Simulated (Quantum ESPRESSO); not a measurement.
# NaF (Fm-3m): phonons against volume, part 3 of 8

Wanted: mode Grüneisen parameters of NaF and a free-energy fit over volumes.

Experimental results on record:
- volume expansion coefficient 95.1 1e-6/K and heat capacity C_P per formula unit 46.9 J/mol/K near room temperature (given in “High-Throughput Prediction of Finite-Temperature Properties using the Quasi-Harmonic Approximation”, 2016, arXiv:1603.06924)
- volume expansion coefficient 102.6 1e-6/K near room temperature (given in “Descriptors for thermal expansion in solids”, 2017, arXiv:1701.03966)

Quantum ESPRESSO 7.5; DFT PBEsol, scalar-relativistic, plane waves, PseudoDojo norm-conserving pseudopotentials.

So far. Step 2 (Probe on a coarse mesh): The start is under -0.39 GPa at this level and looks like an insulator or semiconductor on this mesh. Step 3 (Relaxation): After the last step pw.x solved the final cell once more on a basis chosen for it, which moves the energy without moving the atoms.

## (4) Self-consistent run

A tight ground state at this cell gives the energy and pressure of this member.

The input, scf.in:

```
&CONTROL
  calculation = 'scf'
  prefix      = 'x'
  outdir      = './tmp'
  pseudo_dir  = './pseudo'
  tprnfor     = .true.
  tstress     = .true.
/
&SYSTEM
  ibrav       = 0
  nat         = 2
  ntyp        = 2
  ecutwfc     = 88.0
  occupations = 'fixed'
  nbnd        = 10
/
&ELECTRONS
  conv_thr         = 1.0d-12
  mixing_beta      = 0.7
  electron_maxstep = 100
/
ATOMIC_SPECIES
 Na     22.9898  Na.upf
 F      18.9984  F.upf
CELL_PARAMETERS angstrom
     0.000000000    2.314053226    2.314053226
     2.314053226    0.000000000    2.314053226
     2.314053226    2.314053226    0.000000000
ATOMIC_POSITIONS crystal
 Na     0.000000000   0.000000000   0.000000000
 F      0.500000000   0.500000000   0.500000000
K_POINTS automatic
 8 8 8 0 0 0
```

Command:

```bash
OMP_NUM_THREADS=1 mpirun -n 8 pw.x -nk 8 -in scf.in > scf.out
```

Output:

```text
[banner, memory and clock lines left out]
Program PWSCF v.7.5

     Message from routine setup:
     using ibrav=0 with symmetry is DISCOURAGED, use correct ibrav instead

     G-vector sticks info

     bravais-lattice index     =            0
     lattice parameter (alat)  =       6.1843  a.u.
     unit-cell volume          =     167.2425 (a.u.)^3
     number of atoms/cell      =            2
     number of atomic types    =            2
     number of electrons       =        16.00
     number of Kohn-Sham states=           10
     kinetic-energy cutoff     =      88.0000  Ry
     charge density cutoff     =     352.0000  Ry
     scf convergence threshold =      1.0E-12
     mixing beta               =       0.7000
     number of iterations used =            8  plain     mixing
     Exchange-correlation= PBESOL
                           (   1   4  10   8   0   0   0)

     celldm(1)=   6.184252  celldm(2)=   0.000000  celldm(3)=   0.000000
     celldm(4)=   0.000000  celldm(5)=   0.000000  celldm(6)=   0.000000

     crystal axes: (cart. coord. in units of alat)
               a(1) = (   0.000000   0.707107   0.707107 )
               a(2) = (   0.707107   0.000000   0.707107 )
               a(3) = (   0.707107   0.707107   0.000000 )

     reciprocal axes: (cart. coord. in units 2 pi/alat)
               b(1) = ( -0.707107  0.707107  0.707107 )
               b(2) = (  0.707107 -0.707107  0.707107 )
               b(3) = (  0.707107  0.707107 -0.707107 )

     PseudoPot. # 1 for Na read from file:
     ./pseudo/Na.upf
     Pseudo is Norm-conserving, Zval =  9.0
     Using radial grid of 2016 points,  4 beta functions with:
                l(1) =   0
                l(2) =   0
                l(3) =   1
                l(4) =   1

     PseudoPot. # 2 for F  read from file:
     ./pseudo/F.upf
     Pseudo is Norm-conserving + core correction, Zval =  7.0
     Using radial grid of  832 points,  5 beta functions with:
                l(1) =   0
                l(2) =   0
                l(3) =   1
                l(4) =   1
                l(5) =   2

     atomic species   valence    mass     pseudopotential
     Na                9.00    22.98980     Na( 1.00)
     F                 7.00    18.99840     F ( 1.00)

     48 Sym. Ops., with inversion, found

   Cartesian axes

     site n.     atom                  positions (alat units)
         1        Na     tau(   1) = (   0.0000000   0.0000000   0.0000000  )
         2        F      tau(   2) = (   0.7071068   0.7071068   0.7071068  )

     number of k points=    29
                       cart. coord. in units 2pi/alat
        k(    1) = (   0.0000000   0.0000000   0.0000000), wk =   0.0039062
        k(    2) = (   0.0883883   0.0883883  -0.0883883), wk =   0.0312500
        k(    3) = (   0.1767767   0.1767767  -0.1767767), wk =   0.0312500
        k(    4) = (   0.2651650   0.2651650  -0.2651650), wk =   0.0312500
        k(    5) = (  -0.3535534  -0.3535534   0.3535534), wk =   0.0156250
        k(    6) = (   0.1767767   0.0000000   0.0000000), wk =   0.0234375
        k(    7) = (   0.2651650   0.0883883  -0.0883883), wk =   0.0937500
        k(    8) = (   0.3535534   0.1767767  -0.1767767), wk =   0.0937500
        k(    9) = (  -0.2651650  -0.4419417   0.4419417), wk =   0.0937500
        k(   10) = (  -0.1767767  -0.3535534   0.3535534), wk =   0.0937500
        k(   11) = (  -0.0883883  -0.2651650   0.2651650), wk =   0.0937500
        k(   12) = (   0.0000000  -0.1767767   0.1767767), wk =   0.0468750
        k(   13) = (   0.3535534   0.0000000   0.0000000), wk =   0.0234375
        k(   14) = (   0.4419417   0.0883883  -0.0883883), wk =   0.0937500
        k(   15) = (  -0.1767767  -0.5303301   0.5303301), wk =   0.0937500
        k(   16) = (  -0.0883883  -0.4419417   0.4419417), wk =   0.0937500
[...]
k(   22) = (   0.3535534   0.1767767   0.0000000), wk =   0.0937500
        k(   23) = (  -0.2651650  -0.4419417   0.6187184), wk =   0.1875000
        k(   24) = (  -0.1767767  -0.3535534   0.5303301), wk =   0.0937500
        k(   25) = (  -0.1767767  -0.5303301   0.7071068), wk =   0.0937500
        k(   26) = (  -0.0883883  -0.4419417   0.6187184), wk =   0.1875000
        k(   27) = (   0.0000000  -0.3535534   0.5303301), wk =   0.0937500
        k(   28) = (  -0.7071068   0.1767767  -0.0000000), wk =   0.0468750
        k(   29) = (  -0.7071068   0.3535534   0.0000000), wk =   0.0234375

     Dense  grid:    18643 G-vectors     FFT dimensions: (  40,  40,  40)

     Initial potential from superposition of free atoms

     starting charge      15.9936, renormalised to      16.0000
     Starting wfcs are    9 randomized atomic wfcs +    1 random wfcs

     per-process dynamical memory:    17.6 Mb

     Self-consistent Calculation

     iteration #  1     ecut=    88.00 Ry     beta= 0.70
     Davidson diagonalization with overlap
     ethr =  1.00E-02,  avg # of iterations =  3.9

     total energy              =    -140.52811587 Ry
     estimated scf accuracy    <       0.18920509 Ry

     iteration #  2     ecut=    88.00 Ry     beta= 0.70
     Davidson diagonalization with overlap
     ethr =  1.18E-03,  avg # of iterations =  2.1

     total energy              =    -140.57592676 Ry
     estimated scf accuracy    <       0.16261035 Ry

     iteration #  3     ecut=    88.00 Ry     beta= 0.70
     Davidson diagonalization with overlap
     ethr =  1.02E-03,  avg # of iterations =  2.0

     total energy              =    -140.60891611 Ry
     estimated scf accuracy    <       0.00121734 Ry

     iteration #  4     ecut=    88.00 Ry     beta= 0.70
     Davidson diagonalization with overlap
     ethr =  7.61E-06,  avg # of iterations =  2.5

     total energy              =    -140.60902922 Ry
     estimated scf accuracy    <       0.00006692 Ry

     iteration #  5     ecut=    88.00 Ry     beta= 0.70
     Davidson diagonalization with overlap
     ethr =  4.18E-07,  avg # of iterations =  1.1

     total energy              =    -140.60903307 Ry
     estimated scf accuracy    <       0.00000342 Ry

     iteration #  6     ecut=    88.00 Ry     beta= 0.70
     Davidson diagonalization with overlap
     ethr =  2.14E-08,  avg # of iterations =  2.1

     total energy              =    -140.60903415 Ry
     estimated scf accuracy    <       0.00000069 Ry

     iteration #  7     ecut=    88.00 Ry     beta= 0.70
     Davidson diagonalization with overlap
     ethr =  4.33E-09,  avg # of iterations =  2.0

     total energy              =    -140.60903421 Ry
     estimated scf accuracy    <       0.00000006 Ry

     iteration #  8     ecut=    88.00 Ry     beta= 0.70
     Davidson diagonalization with overlap
     ethr =  3.46E-10,  avg # of iterations =  1.9

     total energy              =    -140.60903421 Ry
     estimated scf accuracy    <          8.8E-09 Ry

     iteration #  9     ecut=    88.00 Ry     beta= 0.70
     Davidson diagonalization with overlap
     ethr =  5.50E-11,  avg # of iterations =  2.0

     total energy              =    -140.60903421 Ry
     estimated scf accuracy    <          1.1E-10 Ry

     iteration # 10     ecut=    88.00 Ry     beta= 0.70
     Davidson diagonalization with overlap
     ethr =  6.63E-13,  avg # of iterations =  2.0

     total energy              =    -140.60903421 Ry
     estimated scf accuracy    <          3.0E-12 Ry

     iteration # 11     ecut=    88.00 Ry     beta= 0.70
     Davidson diagonalization with overlap
     ethr =  1.00E-13,  avg # of iterations =  1.0

     End of self-consistent calculation

          k = 0.0000 0.0000 0.0000 (  2277 PWs)   bands (ev):

   -45.8854 -18.1241 -17.9366 -17.9366 -17.9366   0.8687   0.8687   0.8687
     7.0891  19.8240

          k = 0.0884 0.0884-0.0884 (  2331 PWs)   bands (ev):

   -45.8833 -18.3480 -17.9384 -17.9384 -17.6932   0.5682   0.8303   0.8303
     7.6375  18.0246

          k = 0.1768 0.1768-0.1768 (  2328 PWs)   bands (ev):

   -45.8784 -18.5856 -17.9429 -17.9429 -17.4077  -0.0414   0.7389   0.7389
     8.9555  15.9130

          k = 0.2652 0.2652-0.2652 (  2340 PWs)   bands (ev):

   -45.8735 -18.7403 -17.9473 -17.9473 -17.2043  -0.5505   0.6493   0.6493
    10.5125  14.2383

          k =-0.3536-0.3536 0.3536 (  2332 PWs)   bands (ev):

   -45.8715 -18.7936 -17.9491 -17.9491 -17.1305  -0.7419   0.6126   0.6126
    11.5329  13.2585

          k = 0.1768 0.0000 0.0000 (  2321 PWs)   bands (ev):

   -45.8827 -18.3629 -17.9445 -17.9445 -17.6638   0.5197   0.8028   0.8028
     7.8099  17.8367

          k = 0.2652 0.0884-0.0884 (  2327 PWs)   bands (ev):

   -45.8787 -18.5143 -17.9520 -17.9487 -17.4771   0.0875   0.7140   0.7204
     8.8539  16.2744

          k = 0.3536 0.1768-0.1768 (  2351 PWs)   bands (ev):

   -45.8738 -18.6548 -17.9564 -17.9552 -17.2940  -0.3732   0.5871   0.6325
    10.3386  14.7324

          k =-0.2652-0.4419 0.4419 (  2338 PWs)   bands (ev):

   -45.8709 -18.7286 -17.9642 -17.9553 -17.1912  -0.6233   0.4924   0.5893
    11.7273  13.4871

          k =-0.1768-0.3536 0.3536 (  2333 PWs)   bands (ev):

   -45.8715 -18.7209 -17.9695 -17.9492 -17.2020  -0.5694   0.4863   0.6150
    11.3197  13.8741

          k =-0.0884-0.2652 0.2652 (  2335 PWs)   bands (ev):

   -45.8755 -18.6339 -17.9660 -17.9418 -17.3242  -0.2359   0.5778   0.6958
     9.8163  15.2468

          k = 0.0000-0.1768 0.1768 (  2311 PWs)   bands (ev):

   -45.8804 -18.4877 -17.9532 -17.9373 -17.5194   0.2317   0.7238   0.7855
     8.4282  16.7698

          k = 0.3536 0.0000 0.0000 (  2333 PWs)   bands (ev):

   -45.8762 -18.4740 -17.9638 -17.9638 -17.4961  -0.0491   0.6523   0.6523
     9.5250  15.7576

          k = 0.4419 0.0884-0.0884 (  2337 PWs)   bands (ev):

   -45.8723 -18.4940 -17.9761 -17.9713 -17.4511  -0.2792   0.5131   0.5756
    10.7694  14.8495

          k =-0.1768-0.5303 0.5303 (  2327 PWs)   bands (ev):

   -45.8694 -18.5453 -18.0000 -17.9703 -17.3644  -0.3880   0.2894   0.5340
    12.2396  13.9414

          k =-0.0884-0.4419 0.4419 (  2326 PWs)   bands (ev):

   -45.8691 -18.5990 -18.0147 -17.9612 -17.2919  -0.3650   0.1524   0.5508
    12.5293  13.8375

          k = 0.0000-0.3536 0.3536 (  2337 PWs)   bands (ev):

[...]
k = 0.5303-0.0000 0.0000 (  2337 PWs)   bands (ev):

[...]
k =-0.0884-0.6187 0.6187 (  2330 PWs)   bands (ev):

[...]
k = 0.0000-0.5303 0.5303 (  2329 PWs)   bands (ev):

[...]
k =-0.7071 0.0000 0.0000 (  2346 PWs)   bands (ev):

[...]
k = 0.3536 0.1768 0.0000 (  2334 PWs)   bands (ev):

   -45.8748 -18.5687 -17.9742 -17.9513 -17.3849  -0.1801   0.5434   0.6543
     9.9776  15.3316

          k =-0.2652-0.4419 0.6187 (  2333 PWs)   bands (ev):

   -45.8709 -18.6132 -17.9896 -17.9612 -17.3024  -0.3858   0.3605   0.5672
    11.4403  14.3411

          k =-0.1768-0.3536 0.5303 (  2328 PWs)   bands (ev):

   -45.8693 -18.6294 -17.9929 -17.9685 -17.2704  -0.4586   0.2820   0.5284
    12.5402  13.4941

          k =-0.1768-0.5303 0.7071 (  2337 PWs)   bands (ev):

   -45.8694 -18.4417 -17.9956 -17.9917 -17.4696  -0.3308   0.3760   0.4741
    12.0297  14.3556

          k =-0.0884-0.4419 0.6187 (  2326 PWs)   bands (ev):

   -45.8678 -18.4472 -18.0303 -17.9968 -17.4195  -0.2358   0.1206   0.4252
    13.3499  13.8575

          k = 0.0000-0.3536 0.5303 (  2320 PWs)   bands (ev):

   -45.8684 -18.5246 -18.0255 -17.9808 -17.3495  -0.2280   0.0696   0.4742
    12.7699  14.1361

          k =-0.7071 0.1768-0.0000 (  2324 PWs)   bands (ev):

   -45.8672 -18.2608 -18.0683 -18.0045 -17.5844  -0.3150   0.3102   0.3740
    13.9105  15.0648

          k =-0.7071 0.3536 0.0000 (  2328 PWs)   bands (ev):

   -45.8672 -18.3887 -18.0363 -18.0363 -17.4385  -0.0191  -0.0191   0.2910
    13.9589  13.9589

     highest occupied, lowest unoccupied level (ev):     0.8687    7.0891

!    total energy              =    -140.60903421 Ry
     estimated scf accuracy    <          5.6E-14 Ry

     The total energy is the sum of the following terms:
     one-electron contribution =     -77.44097236 Ry
     hartree contribution      =      45.17151098 Ry
     xc contribution           =     -24.48973486 Ry
     ewald contribution        =     -83.84983797 Ry

     convergence has been achieved in  11 iterations

     Forces acting on atoms (cartesian axes, Ry/au):

     atom    1 type  1   force =     0.00000000    0.00000000    0.00000000
     atom    2 type  2   force =     0.00000000    0.00000000    0.00000000

     Total force =     0.000000     Total SCF correction =     0.000000

     Computing stress (Cartesian axis) and pressure

          total   stress  (Ry/bohr**3)                   (kbar)     P=        0.02
   0.00000014   0.00000000   0.00000000            0.02        0.00        0.00
   0.00000000   0.00000014  -0.00000000            0.00        0.02       -0.00
  -0.00000000  -0.00000000   0.00000014           -0.00       -0.00        0.02

     XML data file, charge density, pseudopotentials, collected wavefunctions
```

Run time: 3.8 s. Hardware: 8 MPI ranks of Intel Xeon Platinum 8259CL at 2.50GHz (Skylake/Cascade Lake), shared host; 28 s of CPU time.

On a basis chosen for the relaxed cell the pressure is 0.002 GPa, small enough for phonons.

[end of part 3 of 8]

[Logs are printed without paths, hosts, clocks, repeated set-up lines and the standing remarks that a program may print on its own settings, such as how far it seeks lower states.]

[Hosts, paths, dates, database ids (printed as entryN), source tags and the programs' standing remarks are cut or masked in the printed files.]

[A step with changed settings may run another functional than the one named; its input shows which.]

[Pressures of single members of a volume series are the stress at the run's cutoff; with an incomplete basis they can lie off −dE/dV of the same runs, and they are not shown converged.]
